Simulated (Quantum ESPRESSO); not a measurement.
# Moments of EuNbNO2 from a parallel start, part 2 of 2

Wanted: the size of the moments of EuNbNO2 in the parallel state.

Quantum ESPRESSO 7.5; PBE with U = 6 eV on Eu f (atomic projectors); plane waves with SSSP 1.3 efficiency PBE potentials, no spin-orbit coupling.

So far, absolute magnetization (μB): step 2 (start 1: ferro +) 7.08.

### 3. Run 2 (no spin polarisation)

pw.py reads:

```python
from ase import Atoms
from ase.calculators.espresso import Espresso, EspressoProfile

atoms = Atoms(['Eu', 'Nb', 'N', 'O', 'O'],
    cell=[[4.054276, 0.0, 0.0],
         [0.0, 4.054276, 0.0],
         [0.0, 0.0, 4.105144]],
    scaled_positions=[[0.0, 0.0, 0.0],
         [0.5, 0.5, 0.5],
         [0.5, 0.5, 0.0],
         [0.5, 0.0, 0.5],
         [0.0, 0.5, 0.5]],
    pbc=True)
input_data = {
    'control': {'calculation': 'scf', 'prefix': 'pwscf', 'outdir': './tmp', 'disk_io': 'nowf'},
    'system': {'ecutwfc': 60.0, 'ecutrho': 480.0, 'nbnd': 33, 'occupations': 'smearing', 'smearing': 'fd', 'degauss': 0.00999582},
    'electrons': {'conv_thr': 1e-08, 'electron_maxstep': 150, 'mixing_beta': 0.3},
}
atoms.calc = Espresso(
    profile=EspressoProfile(command='mpirun -n 2 pw.x -nk 2', pseudo_dir='pseudo'),
    pseudopotentials={'Eu': 'Eu.paw.z_17.atompaw.wentzcovitch.v1.2.upf', 'Nb': 'Nb.pbe-spn-kjpaw_psl.0.3.0.UPF', 'N': 'N.pbe-n-radius_5.UPF', 'O': 'O.pbe-n-kjpaw_psl.0.1.UPF'},
    input_data=input_data,
    kpts=(6, 6, 6),
    koffset=(0, 0, 0),
    additional_cards=['HUBBARD {atomic}', 'U Eu-4f 6.0000'])
energy = atoms.get_potential_energy(force_consistent=True)
print(f'free energy: {energy:.6f} eV')
```

Launch:

```
OMP_NUM_THREADS=1 python3 pw.py > pw.log
```

The program printed:

```text
[banner, memory and clock lines left out]
AssertionError: ((2, 0), 40)
(pw.x finished, but the reader of ASE stopped at the Hubbard occupations in its output; the numbers below come from pw.x itself.)

--- espresso.pwo ---
Program PWSCF v.7.5 starts

Warning: card &CELL ignored
Warning: card &FCP ignored
Warning: card &RISM ignored

     file Eu.paw.z_17.atompaw.wentzcovitch.v1.2.upf: wavefunction(s)  6S 0P 5D 0D 4F 0F renormalized
     file Nb.pbe-spn-kjpaw_psl.0.3.0.UPF: wavefunction(s)  4S 4P renormalized
     file O.pbe-n-kjpaw_psl.0.1.UPF: wavefunction(s)  2P renormalized
     Message from routine setup:
     using ibrav=0 with symmetry is DISCOURAGED, use correct ibrav instead

     bravais-lattice index     =            0
     lattice parameter (alat)  =       7.6615  a.u.
     unit-cell volume          =     455.3566 (a.u.)^3
     number of atoms/cell      =            5
     number of atomic types    =            4
     number of electrons       =        47.00
     number of Kohn-Sham states=           33
     kinetic-energy cutoff     =      60.0000  Ry
     charge density cutoff     =     480.0000  Ry
     scf convergence threshold =      1.0E-08
     mixing beta               =       0.3000
     number of iterations used =            8  plain     mixing
     Exchange-correlation= SLA  PW   PBX  PBC
                           (   1   4   3   4   0   0   0)
     Hubbard projectors: atomic
     Hubbard parameters of DFT+U (Dudarev formulation) in eV:
     U(Eu-4f) =  6.0000

     Internal variables: lda_plus_u =T, lda_plus_u_kind = 0

     Internal variables: orbital_resolved =F, hub_pot_fix =F, apply_U = F

     celldm(1)=   7.661471  celldm(2)=   0.000000  celldm(3)=   0.000000
     celldm(4)=   0.000000  celldm(5)=   0.000000  celldm(6)=   0.000000

     crystal axes: (cart. coord. in units of alat)
               a(1) = (   1.000000   0.000000   0.000000 )
               a(2) = (   0.000000   1.000000   0.000000 )
               a(3) = (   0.000000   0.000000   1.012547 )

     reciprocal axes: (cart. coord. in units 2 pi/alat)
               b(1) = (  1.000000  0.000000  0.000000 )
               b(2) = (  0.000000  1.000000  0.000000 )
               b(3) = (  0.000000  0.000000  0.987609 )

     PseudoPot. # 1 for Eu read from file:
     Eu.paw.z_17.atompaw.wentzcovitch.v1.2.upf
     Pseudo is Projector augmented-wave + core cor, Zval = 17.0

     PseudoPot. # 2 for Nb read from file:
     Nb.pbe-spn-kjpaw_psl.0.3.0.UPF
     Pseudo is Projector augmented-wave + core cor, Zval = 13.0

     PseudoPot. # 3 for N  read from file:
     N.pbe-n-radius_5.UPF
     Pseudo is Ultrasoft + core correction, Zval =  5.0

     PseudoPot. # 4 for O  read from file:
     O.pbe-n-kjpaw_psl.0.1.UPF
     Pseudo is Projector augmented-wave + core cor, Zval =  6.0

     atomic species   valence    mass     pseudopotential
     Eu               17.00   151.96400     Eu( 1.00)
     Nb               13.00    92.90637     Nb( 1.00)
     N                 5.00    14.00700     N ( 1.00)
     O                 6.00    15.99900     O ( 1.00)

     16 Sym. Ops., with inversion, found

   Cartesian axes

     site n.     atom                  positions (alat units)
         1        Eu     tau(   1) = (   0.0000000   0.0000000   0.0000000  )
         2        Nb     tau(   2) = (   0.5000000   0.5000000   0.5062734  )
         3        N      tau(   3) = (   0.5000000   0.5000000   0.0000000  )
         4        O      tau(   4) = (   0.5000000   0.0000000   0.5062734  )
         5        O      tau(   5) = (   0.0000000   0.5000000   0.5062734  )

     number of k points=    40  Fermi-Dirac smearing, width (Ry)=  0.0100
                       cart. coord. in units 2pi/alat
        k(    1) = (   0.0000000   0.0000000   0.0000000), wk =   0.0092593
        k(    2) = (   0.0000000   0.0000000   0.1646015), wk =   0.0185185
        k(    3) = (   0.0000000   0.0000000   0.3292029), wk =   0.0185185
        k(    4) = (   0.0000000   0.0000000  -0.4938044), wk =   0.0092593
        k(    5) = (   0.0000000   0.1666667   0.0000000), wk =   0.0370370
        [... 35 further k-points ...]

     Dense  grid:    80927 G-vectors     FFT dimensions: (  54,  54,  60)

     Smooth grid:    28547 G-vectors     FFT dimensions: (  40,  40,  40)

     Check: negative core charge=   -0.000002

     Initial potential from superposition of free atoms

     starting charge      46.9931, renormalised to      47.0000

     STARTING HUBBARD OCCUPATIONS:

     =================== HUBBARD OCCUPATIONS ===================
     ------------------------ ATOM    1 ------------------------
     Tr[ns(  1)] =   6.00000
     [... lines left out ...]
     Number of occupied Hubbard levels =    6.0000

     Atomic wfc used for Hubbard projectors are NOT orthogonalized

     Starting wfcs are   54 randomized atomic wfcs
     Checking if some PAW data can be deallocated...

     Self-consistent Calculation

     iteration #  1     ecut=    60.00 Ry     beta= 0.30
     Davidson diagonalization with overlap
     ethr =  1.00E-02,  avg # of iterations =  2.0

     =================== HUBBARD OCCUPATIONS ===================
     ------------------------ ATOM    1 ------------------------
     Tr[ns(  1)] =   7.04926
     [... lines left out ...]
     Number of occupied Hubbard levels =    7.0493

     total energy              =   -1079.03425723 Ry
     estimated scf accuracy    <       2.60828992 Ry

     iteration #  2     ecut=    60.00 Ry     beta= 0.30
     Davidson diagonalization with overlap
     ethr =  5.55E-03,  avg # of iterations =  3.1

     total energy              =   -1078.22975160 Ry
     estimated scf accuracy    <       8.62859040 Ry

     [... further iterations left out ...]

     iteration # 25     ecut=    60.00 Ry     beta= 0.30
     Davidson diagonalization with overlap
     ethr =  3.11E-09,  avg # of iterations =  2.4

     total energy              =   -1080.11543517 Ry
     estimated scf accuracy    <       0.00000100 Ry

     iteration # 26     ecut=    60.00 Ry     beta= 0.30
     Davidson diagonalization with overlap
     ethr =  2.14E-09,  avg # of iterations =  1.0

     End of self-consistent calculation

     =================== HUBBARD OCCUPATIONS ===================
     ------------------------ ATOM    1 ------------------------
     Tr[ns(  1)] =   6.77065
     [... lines left out ...]
     Number of occupied Hubbard levels =    6.7706
     [... lines left out ...]
     the Fermi energy is    13.7523 ev

!    total energy              =   -1080.11543536 Ry
     estimated scf accuracy    <          6.7E-09 Ry
     smearing contrib. (-TS)   =      -0.03145854 Ry
     internal energy E=F+TS    =   -1080.08397682 Ry

     The total energy is F=E-TS. E is the sum of the following terms:
     one-electron contribution =     -92.62352079 Ry
     hartree contribution      =      81.36298285 Ry
     xc contribution           =     -69.55384252 Ry
     ewald contribution        =    -314.51061587 Ry
     Hubbard energy            =       0.23025373 Ry
     one-center paw contrib.   =    -684.98923421 Ry

     convergence has been achieved in  26 iterations
```

The job ended after 1.8 min (2 MPI ranks of Intel Xeon Platinum 8488C (Sapphire Rapids), shared host; peak memory 1.1 GiB; 3.5 min of CPU time).

Numbers from this step:

| Item | Value |
| --- | --- |
| smearing term TS | 0.4280 eV |
| final state | non-magnetic (no spin polarisation) |

### 4. An input with a fault

One input was spoiled on purpose, to see how the program answers.

pw.in reads:

```
&CONTROL
  calculation = 'scf'
  prefix = 'pwscf'
  outdir = './tmp'
  pseudo_dir = './pseudo'
  disk_io = 'nowf'
/
&SYSTEM
  ibrav = 0
  nat = 5
  ntyp = 4
  ecutwfc = 60
  ecutrho = 480
  nbnd = 36
  occupations = 'smearing'
  smearing = 'fd'
  degauss = 0.00999582
  nspin = 2
  starting_magnetization(1) = 0.4118
  starting_magnetization(2) = 0
  starting_magnetization(3) = 0
  starting_magnetization(4) = 0
/
&ELECTRONS
  conv_thr = 1d-08
  electron_maxstep = 100
  mixing_beta = 0.3
/
ATOMIC_SPECIES
Eu    151.9640 Eu.paw.z_17.atompaw.wentzcovitch.v1.2.upf
Nb     92.9064 Nb.pbe-spn-kjpaw_psl.0.3.0.UPF
N      14.0070 N.pbe-n-radius_5.UPF
O      15.9990 O.pbe-n-kjpaw_psl.0.1.UPF
CELL_PARAMETERS bohr
   4.0542760000    0.0000000000    0.0000000000
   0.0000000000    4.0542760000    0.0000000000
   0.0000000000    0.0000000000    4.1051440000
ATOMIC_POSITIONS crystal
Eu      0.0000000000    0.0000000000    0.0000000000
Nb      0.5000000000    0.5000000000    0.5000000000
N       0.5000000000    0.5000000000    0.0000000000
O       0.5000000000    0.0000000000    0.5000000000
O       0.0000000000    0.5000000000    0.5000000000
K_POINTS automatic
6 6 6 0 0 0
HUBBARD {atomic}
U Eu-4f 6.0000
```

Launch:

```
OMP_NUM_THREADS=1 mpirun -n 2 pw.x -nk 2 -in pw.in > pw.out
```

The program printed:

```text
[banner, memory and clock lines left out]
Program PWSCF v.7.5 starts

     file Eu.paw.z_17.atompaw.wentzcovitch.v1.2.upf: wavefunction(s)  6S 0P 5D 0D 4F 0F renormalized
     file Nb.pbe-spn-kjpaw_psl.0.3.0.UPF: wavefunction(s)  4S 4P renormalized
     file O.pbe-n-kjpaw_psl.0.1.UPF: wavefunction(s)  2P renormalized
     Message from routine setup:
     using ibrav=0 with symmetry is DISCOURAGED, use correct ibrav instead

     bravais-lattice index     =            0
     lattice parameter (alat)  =       4.0543  a.u.
     unit-cell volume          =      67.4769 (a.u.)^3
     number of atoms/cell      =            5
     number of atomic types    =            4
     number of electrons       =        47.00
     number of Kohn-Sham states=           36
     kinetic-energy cutoff     =      60.0000  Ry
     charge density cutoff     =     480.0000  Ry
     scf convergence threshold =      1.0E-08
     mixing beta               =       0.3000
     number of iterations used =            8  plain     mixing
     Exchange-correlation= SLA  PW   PBX  PBC
                           (   1   4   3   4   0   0   0)
     Hubbard projectors: atomic
     Hubbard parameters of DFT+U (Dudarev formulation) in eV:
     U(Eu-4f) =  6.0000

     Internal variables: lda_plus_u =T, lda_plus_u_kind = 0

     Internal variables: orbital_resolved =F, hub_pot_fix =F, apply_U = F

     [... lines left out ...]
     PseudoPot. # 1 for Eu read from file:
     Eu.paw.z_17.atompaw.wentzcovitch.v1.2.upf
     Pseudo is Projector augmented-wave + core cor, Zval = 17.0

     PseudoPot. # 2 for Nb read from file:
     Nb.pbe-spn-kjpaw_psl.0.3.0.UPF
     Pseudo is Projector augmented-wave + core cor, Zval = 13.0

     PseudoPot. # 3 for N  read from file:
     N.pbe-n-radius_5.UPF
     Pseudo is Ultrasoft + core correction, Zval =  5.0

     PseudoPot. # 4 for O  read from file:
     O.pbe-n-kjpaw_psl.0.1.UPF
     Pseudo is Projector augmented-wave + core cor, Zval =  6.0

     atomic species   valence    mass     pseudopotential
     Eu               17.00   151.96400     Eu( 1.00)
     Nb               13.00    92.90640     Nb( 1.00)
     N                 5.00    14.00700     N ( 1.00)
     O                 6.00    15.99900     O ( 1.00)

     Starting magnetic structure
     atomic species   magnetization
     Eu              0.412
     Nb              0.000
     N               0.000
     O               0.000

     16 Sym. Ops., with inversion, found

   Cartesian axes

     site n.     atom                  positions (alat units)
         1        Eu     tau(   1) = (   0.0000000   0.0000000   0.0000000  )
         2        Nb     tau(   2) = (   0.5000000   0.5000000   0.5062734  )
         3        N      tau(   3) = (   0.5000000   0.5000000   0.0000000  )
         4        O      tau(   4) = (   0.5000000   0.0000000   0.5062734  )
         5        O      tau(   5) = (   0.0000000   0.5000000   0.5062734  )

     number of k points=    40  Fermi-Dirac smearing, width (Ry)=  0.0100

     Dense  grid:    11937 G-vectors     FFT dimensions: (  30,  30,  30)

     Smooth grid:     4221 G-vectors     FFT dimensions: (  20,  20,  24)

     Generating pointlists ...
     new r_m :   0.2917 (alat units)  1.1826 (a.u.) for type    1
     new r_m :   0.2063 (alat units)  0.8362 (a.u.) for type    2
     new r_m :   0.2088 (alat units)  0.8467 (a.u.) for type    3
     new r_m :   0.2063 (alat units)  0.8362 (a.u.) for type    4

     Initial potential from superposition of free atoms

     starting charge      46.9931, renormalised to      47.0000

     STARTING HUBBARD OCCUPATIONS:

     =================== HUBBARD OCCUPATIONS ===================
     ------------------------ ATOM    1 ------------------------
     Tr[ns(  1)] (up, down, total) =   6.00000  0.00000  6.00000
     Atomic magnetic moment for atom   1 =   6.00000
     [... lines left out ...]
     Number of occupied Hubbard levels =    6.0000

     Atomic wfc used for Hubbard projectors are NOT orthogonalized

     Starting wfcs are   54 randomized atomic wfcs
     Checking if some PAW data can be deallocated...

     Self-consistent Calculation

     iteration #  1     ecut=    60.00 Ry     beta= 0.30
     Davidson diagonalization with overlap
     ethr =  1.00E-02,  avg # of iterations =  7.7

     =================== HUBBARD OCCUPATIONS ===================
     ------------------------ ATOM    1 ------------------------
     Tr[ns(  1)] (up, down, total) =   6.84178  2.97115  9.81293
     Atomic magnetic moment for atom   1 =   3.87063
     [... lines left out ...]
     Number of occupied Hubbard levels =    9.8129

     total energy              =   -1043.95782206 Ry
     estimated scf accuracy    <       2.07331368 Ry

     total magnetization       =     4.15 Bohr mag/cell
     absolute magnetization    =     4.16 Bohr mag/cell

     [... further iterations left out ...]

     iteration # 27     ecut=    60.00 Ry     beta= 0.30
     Davidson diagonalization with overlap
     ethr =  2.13E-11,  avg # of iterations =  1.7

     Magnetic moment per site  (integrated on atomic sphere of radius R)
     atom   1 (R=0.292)  charge=  9.7051  magn=  0.0000
     atom   2 (R=0.206)  charge=  2.5934  magn=  0.0000
     atom   3 (R=0.209)  charge=  2.9249  magn=  0.0000
     atom   4 (R=0.206)  charge=  3.6724  magn= -0.0000
     atom   5 (R=0.206)  charge=  3.6724  magn= -0.0000

     End of self-consistent calculation

     =================== HUBBARD OCCUPATIONS ===================
     ------------------------ ATOM    1 ------------------------
     Tr[ns(  1)] (up, down, total) =   4.62163  4.62159  9.24322
     Atomic magnetic moment for atom   1 =   0.00004
     [... lines left out ...]
     Number of occupied Hubbard levels =    9.2432

     [... lines left out ...]
     the Fermi energy is   102.1948 ev

!    total energy              =   -1045.05096302 Ry
     estimated scf accuracy    <          2.0E-09 Ry
     smearing contrib. (-TS)   =      -0.00547367 Ry
     internal energy E=F+TS    =   -1045.04548935 Ry

     The total energy is F=E-TS. E is the sum of the following terms:
     one-electron contribution =     312.98549367 Ry
     hartree contribution      =      12.54551313 Ry
     xc contribution           =     -87.90419081 Ry
     ewald contribution        =    -594.33892730 Ry
     Hubbard energy            =       0.60530887 Ry
     one-center paw contrib.   =    -688.93868691 Ry

     total magnetization       =     0.00 Bohr mag/cell
     absolute magnetization    =     0.00 Bohr mag/cell

     convergence has been achieved in  27 iterations
```

It took 68 s on 2 MPI ranks; peak memory 0.31 GiB.

Convergence was reached, yet the input spoils the result.

The fault in the input: cell vectors in angstrom declared as bohr.

Side by side:

| quantity | this run | same start on sound input | difference |
| --- | --- | --- | --- |
| largest moment (μB) | 0 | 6.7953 | -6.80 |
| magnetization (μB) | 0 | 6.924 | -6.92 |
| absolute magnetization (μB) | 0 | 7.08 | -7.08 |

One result that differs is the largest moment, 0 μB against 6.80 μB.

### 5. Energies of the orders

An order is kept where moments of 0.15 μB or more survive with the typed signs; meshes match where a doubled cell samples the same k points as the first cell.

Orders:

| start | final state | typed order kept | energy over the lowest (meV a seeded atom) | largest site moment (μB) | net moment (μB a cell of the first run) | mesh matched | CPU time (s) |
| --- | --- | --- | --- | --- | --- | --- | --- |
| ferro + | ferromagnetic | yes | 0 | 6.795 | 6.924 | yes | 267.1 |
| no spin polarisation | non-magnetic | - | 9519 | 0 | 0 | yes | 210.9 |

### 6. Occupations of the corrected shells in the lowest state

Occupations of the Hubbard shells:

| block | type | shell | spin | electrons | occupation numbers |
| --- | --- | --- | --- | --- | --- |
| 1 | Eu | 4f | up | 6.894 | 0.964 0.979 0.979 0.993 0.993 0.993 0.993 |
| 1 | Eu | 4f | down | 0.019 | 0.001 0.002 0.002 0.002 0.003 0.004 0.004 |

### 7. What came out

| Property | Result |
| --- | --- |
| state found | ferromagnetic (from ferro +) |
| largest site moment | 6.80 μB |
| state without moments (under the same U) | 9519 meV a seeded atom higher |

Under a U the spinless run pays the Hubbard penalty of a partly filled shell, so its energy overstates what forming the moments gains. No opposed start was run, so this says nothing of the order that the crystal takes. The 4f shell is half filled, so the spin-only picture is fair. Energies are free energies at an electronic temperature of 1580 K, which lowers moments and differences where the moments are itinerant. In another run degenerate orbitals of a corrected shell are partly filled, so under the U its energy may be too high.

[Logs and program files are shortened in this print: banners, set-up blocks, solver, clock and traceback lines can be left out without a mark of their own.]

[Logs are printed without paths, hosts, clocks, repeated set-up lines and the standing remarks that a program may print on its own settings, such as how far it seeks lower states.]

[Hosts, paths, dates, database ids (printed as entryN), source tags and the programs' standing remarks are cut or masked in the printed files.]

[Where a cell is said to come from a database of computed structures, the database is the Materials Project.]
